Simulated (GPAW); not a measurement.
Entries from a set of simulations; values are calculated unless marked as measured.

## A 7-layer slab of Zr(0001): simulated STM images

The cell holds 7 atoms: 7 Zr. Its edges and angles: a = 3.230 Å, b = 3.230 Å, c = 33.436 Å, α = 90.0°, β = 90.0°, γ = 60.0°. Vacuum lies along c.

| Item | Value |
| --- | --- |
| method | GPAW, PAW setups; slab in vacuum (and 1 further level or step) |
| program | GPAW 26.7.0 |
| settings of one run | mode pw, cutoff 400 eV, PBE, k mesh (11, 11), fermi-dirac smearing, smearing width 0.1 eV, nbands 160, dipole on, probe 6.8 Å, height 3.5 Å, STM (-1.5, 2) V |
| cost | 3 runs, 30 min in all on 1 thread of Intel Xeon 6975P-C (Granite Rapids), shared host (the runs of this entry) |
| notes | The images are of Tersoff-Hamann type: an s-wave tip, no tip-sample forces, heights closer than in a microscope. The in-plane lattice was kept as typed, which isn’t the functional’s own and leaves some strain; spin-orbit coupling and temperature are left out. |
| work function, upper and lower face | 4.168 and 4.200 eV |
| dipole along the normal | 0.00161 e Å |
| corrugation at -1.5 V | 0.0470 Å |
| corrugation at 2 V | 0.0271 Å |

In GPAW's constant-current maps the tip height varies by under 0.05 Å at every bias shown (0.047 Å at most), which is near the numerical ripple of the maps: an s-wave tip would see an almost flat surface. Negative sample bias images filled states, positive bias empty ones. The measured value for polycrystalline Zr, which weights the faces of low work function, is 4.05 eV (as compiled in "Anisotropic work function of elemental crystals", 2019, arxiv:1902.07811); the relaxed upper face lies 0.12 eV over it with PBE. Measured work functions scatter by a tenth of an eV or more between methods.

[Hosts, paths, dates, database ids (printed as entryN), source tags and the programs' standing remarks are cut or masked in the printed files.]
